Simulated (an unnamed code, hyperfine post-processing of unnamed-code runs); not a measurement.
# Fermi-contact shifts in LiTiFeO4, part 2 of 2

Wanted: contact shifts and dipolar anisotropies of 7Li, 17O and 47Ti in paramagnetic LiTiFeO4 at 320 K.

DFT, PBEsol+U, plane-wave PAW, default files, collinear spin, scalar-relativistic.

So far. Step 2 (The ferromagnetic state): Spin density in the ac plane at fractional y = 0.740, with atoms of Ti and O within 0.2 Å of it.

In doubt: where a d or f shell is part filled, a hybrid can land on a higher state (unnamed code), so the values of those runs are not to be relied on.

## 3. Spin flips

Above the ordering point the moments are not free: their couplings set the Weiss constant, which scales every shift. Reversing one ion measures these couplings, and shows at once how much of each shift that ion sends.

Input file input.yaml:

```yaml
crystal:
  lattice:
    - [7.77285976, 0.0, 0.0]
    - [0.0, 4.00939346, 0.0]
    - [-1.94321494, -2.00469673, 4.69404655]
  atoms:
    - { symbol: Fe, position: [0.4996832018, 0.9993658881, 0.9987317761], spin: -3.9 }
    - { symbol: Fe, position: [0.9996832018, 0.9993658881, 0.9987317761], spin: 3.9 }
    - { symbol: Ti, position: [0.1199922077, 0.7399851416, 0.4799702832] }
    - { symbol: Ti, position: [0.6199922077, 0.7399851416, 0.4799702832] }
    - { symbol: O, position: [0.3878841752, 0.7757692096, 0.5515384192] }
    - { symbol: O, position: [0.8878841752, 0.7757692096, 0.5515384192] }
    - { symbol: O, position: [0.2261767507, 0.9523532849, 0.9047065698] }
    - { symbol: O, position: [0.7261767507, 0.9523532849, 0.9047065698] }
    - { symbol: O, position: [0.1089523049, 0.2179069151, 0.4358138302] }
    - { symbol: O, position: [0.6089523049, 0.2179069151, 0.4358138302] }
    - { symbol: O, position: [0.0164965926, 0.5329898717, 0.0659797434] }
    - { symbol: O, position: [0.5164965926, 0.5329898717, 0.0659797434] }
    - { symbol: Li, position: [0.2301007669, 0.460201689, 0.9204033781] }
    - { symbol: Li, position: [0.7301007669, 0.460201689, 0.9204033781] }
magnetization:
  spin_polarized: true
kpoints:
  mp_grid: { grid: [3, 6, 6] }
scf:
  lower_state_search: "off"
  occupations: { method: fermi_dirac, width: 0.02 }
hamiltonian:
  xc: pbesol
  hubbard: [{ species: Fe, l: d, u_eff: 3 }]
output:
  efg:
    contact_densities: true
    quadrupole_moments_barn: { Ti: 0.302, O: -0.02558, Li: -0.0401 }
  forces: false
```

Run with:

```
$ dft run input.yaml --threads 4 --pin off --max-ram 8192MiB --backend cpu --events-out ev --progress --plain --runs-dir out
```

Log:

```text
[a pick of lines, long numbers rounded; other set-up, energy and force rows are left out]
[...]
atom   1  Fe V_zz =    +2.263423   η = 0.8292   by run symmetry: allowed
[...]
atom   2  Fe V_zz =    +2.263423   η = 0.8292   by run symmetry: allowed
[...]
atom   3  Ti V_zz =    +2.200486   η = 0.3639   by run symmetry: allowed   C_q = +16.0687 MHz
[...]
atom   4  Ti V_zz =    +2.200486   η = 0.3639   by run symmetry: allowed   C_q = +16.0687 MHz
[...]
atom   5  O  V_zz =    -3.197244   η = 0.0195   by run symmetry: allowed   C_q = +1.9776 MHz
[...]
atom   6  O  V_zz =    -3.197244   η = 0.0195   by run symmetry: allowed   C_q = +1.9776 MHz
[...]
atom   7  O  V_zz =    +3.977348   η = 0.1842   by run symmetry: allowed   C_q = -2.4601 MHz
[...]
atom   8  O  V_zz =    +3.977348   η = 0.1842   by run symmetry: allowed   C_q = -2.4601 MHz
[...]
atom   9  O  V_zz =    -4.234649   η = 0.1033   by run symmetry: allowed   C_q = +2.6192 MHz
[...]
atom  10  O  V_zz =    -4.234649   η = 0.1033   by run symmetry: allowed   C_q = +2.6192 MHz
[...]
atom  11  O  V_zz =    +3.379129   η = 0.1196   by run symmetry: allowed   C_q = -2.0901 MHz
[...]
atom  12  O  V_zz =    +3.379129   η = 0.1196   by run symmetry: allowed   C_q = -2.0901 MHz
[...]
atom  13  Li V_zz =    +0.126511   η = 0.4775   by run symmetry: allowed   C_q = -0.1227 MHz
[...]
atom  14  Li V_zz =    +0.126511   η = 0.4775   by run symmetry: allowed   C_q = -0.1227 MHz
[...]
Occupation matrices written to <dir>
```

Run time: 17 s. Hardware: 4 threads of Arm Neoverse V2, shared host; peak memory 0.93 GiB; 64 s of CPU time.

The parallel state has -18745.7609 eV at zero smearing. Each flip reverses one ion with all its periodic images. It gives an energy and, by half the change of the contact field, the share of that set of ions in each shift at 320 K (ppm; atoms of one site can get unlike shares):

| atom reversed | energy (eV) | change (meV) | Li | O(1) | O(2) | O(3) | O(4) | Ti |
| --- | --- | --- | --- | --- | --- | --- | --- | --- |
| Fe1 | -18746.0245 | -263.5 | 261 / 514 | 900 / 18600 | 23700 / 23900 | 256 / 19500 | 1260 / 47000 | 994 / 5810 |

In mean-field theory Θ = ΔE (S + 1) / (6 S k_B): Θ = -714 K. Couplings between an ion and its own images are missing, and in this cell images lie no farther than 1.2 times the shortest distance between magnetic ions, so couplings that may matter are lost and this Θ is not relied on. Θ = 0 is used for the shifts.

## 4. Cost against result

Spin transfer to the ligands hangs on how far the functional delocalises the open shell, so other levels show how much the fields depend on it.

Contact fields (T) with all moments parallel; times on 4 threads of Arm Neoverse V2, shared host. PBE0 ran on a 2×4×4 mesh, against 3×6×6 for the first row.

| level | moment (μB) | time | Li | O(1) | O(2) | O(3) | O(4) | Ti |
| --- | --- | --- | --- | --- | --- | --- | --- | --- |
| PBEsol +U Fe 3 eV | 10.00 | 35 s | 0.158 | 3.98 | 9.73 | 4.03 | 9.85 | 1.39 |
| PBEsol +U Fe 5.3 eV | 10.00 | 29 s | 0.131 | 3.68 | 9.16 | 3.71 | 9.26 | 1.21 |
| PBE0 (in doubt) | 10.00 | 2.4 min | 0.0671 | 4.53 | 10.9 | 4.70 | 10.8 | 1.25 |

## 5. Shifts at temperature

The shift is δ = B · g μB (S + 1) / (3 k_B (T − Θ)) with g = 2; at 320 K and Θ = 0 K one tesla gives 4898 ppm. The anisotropy is a sum over point dipoles on the Fe ions, scaled alike; on atoms bound to Fe, spin in their own p shell adds an anisotropy that this leaves out.

```csv
site,nucleus,δ_iso (ppm),with the calculated Θ,reduced anisotropy (ppm),asymmetry
Li,7Li,775,240,-3080,0.10
O(1),17O,19500,6030,5030,0.00
O(2),17O,47600,14700,10000,0.01
O(3),17O,19700,6110,5380,0.00
O(4),17O,48200,14900,9840,0.05
Ti,47Ti,6810,2110,1880,0.18
```

The reduced anisotropy is δ_zz − δ_iso, with zz the principal value farthest from δ_iso. The Weiss constant adds its own doubt: exchange couplings from semilocal functionals with a U can miss even their sign, and a Θ lower by 100 K would lower every shift by 24 %.

7Li MAS at 9.4 T (155.6 MHz), 62.5 kHz, 320 K; contact and dipolar shift alone, no orbital or quadrupolar part; lines under 1.5 % of the strongest are left out. Lines of the NMR spectrum (strongest = 100):

```csv
position (ppm),label,intensity
-2841.2,Li -9,1.8
-2439.4,Li -8,5.3
-2037.7,Li -7,12
-1635.9,Li -6,24
-1234.1,Li -5,30
-832.3,Li -4,35
-430.5,Li -3,13
-28.7,Li -2,41
373.1,Li -1,38
774.9,Li centre,16
1176.7,Li +1,53
1578.5,Li +2,82
1980.2,Li +3,100
2382.0,Li +4,42
2783.8,Li +5,10
3185.6,Li +6,2.5
```

## 6. Summary of results

* spin of Fe: 2.50
* Weiss constant, mean field (rough, not used): -714 K
* 7Li contact shift at 320 K, Θ = 0 K: 775 ppm
* 17O contact shift at 320 K, Θ = 0 K: 19500, 47600, 19700, 48200 ppm
* 47Ti contact shift at 320 K, Θ = 0 K: 6810 ppm

In words: At 320 K the Fe moments shift 7Li on Li by 775 ppm, 17O on O(1) by 19500 ppm, 17O on O(2) by 47600 ppm, 17O on O(3) by 19700 ppm, 17O on O(4) by 48200 ppm and 47Ti on Ti by 6810 ppm, scaled with a pure Curie law. No measured Weiss constant is at hand, and the one from single flips is too rough to scale with, so the shifts are given for a pure Curie law; the couplings found are strong, so their size is uncertain by a factor of two or more. The calculated Θ of -714 K would multiply them by 0.31. Over the levels shown that keep the moment and carry no mark, the field at Li runs from 0.131 T (PBEsol +U Fe 5.3 eV) to 0.158 T (PBEsol +U Fe 3 eV). All this holds only well above the ordering temperature and the strongest exchange, neither of which is computed. The orbital (chemical) shift and the pseudocontact shift from g anisotropy are not included. Couplings this strong may order the moments above this temperature, where no paramagnetic shift is seen. For anions bound to the magnetic ion the point-dipole anisotropy lacks the spin in their own p orbitals, and their lines are broad and relax fast. On O(1), O(2) and O(3) total and valence fields differ by over a quarter of the total (by up to 0.47 times the total); that core part hangs on the functional and on the program's treatment of the cores, and where it exceeds the total neither size nor sign of the shift is settled. The dipole sum is for a spherical crystallite; bulk susceptibility, which broadens real lines, and quadrupolar couplings are left out.

[Logs are printed without paths, hosts, clocks, repeated set-up lines and the standing remarks that a program may print on its own settings, such as how far it seeks lower states.]

[Hosts, paths, dates, database ids (printed as entryN), source tags and the programs' standing remarks are cut or masked in the printed files.]
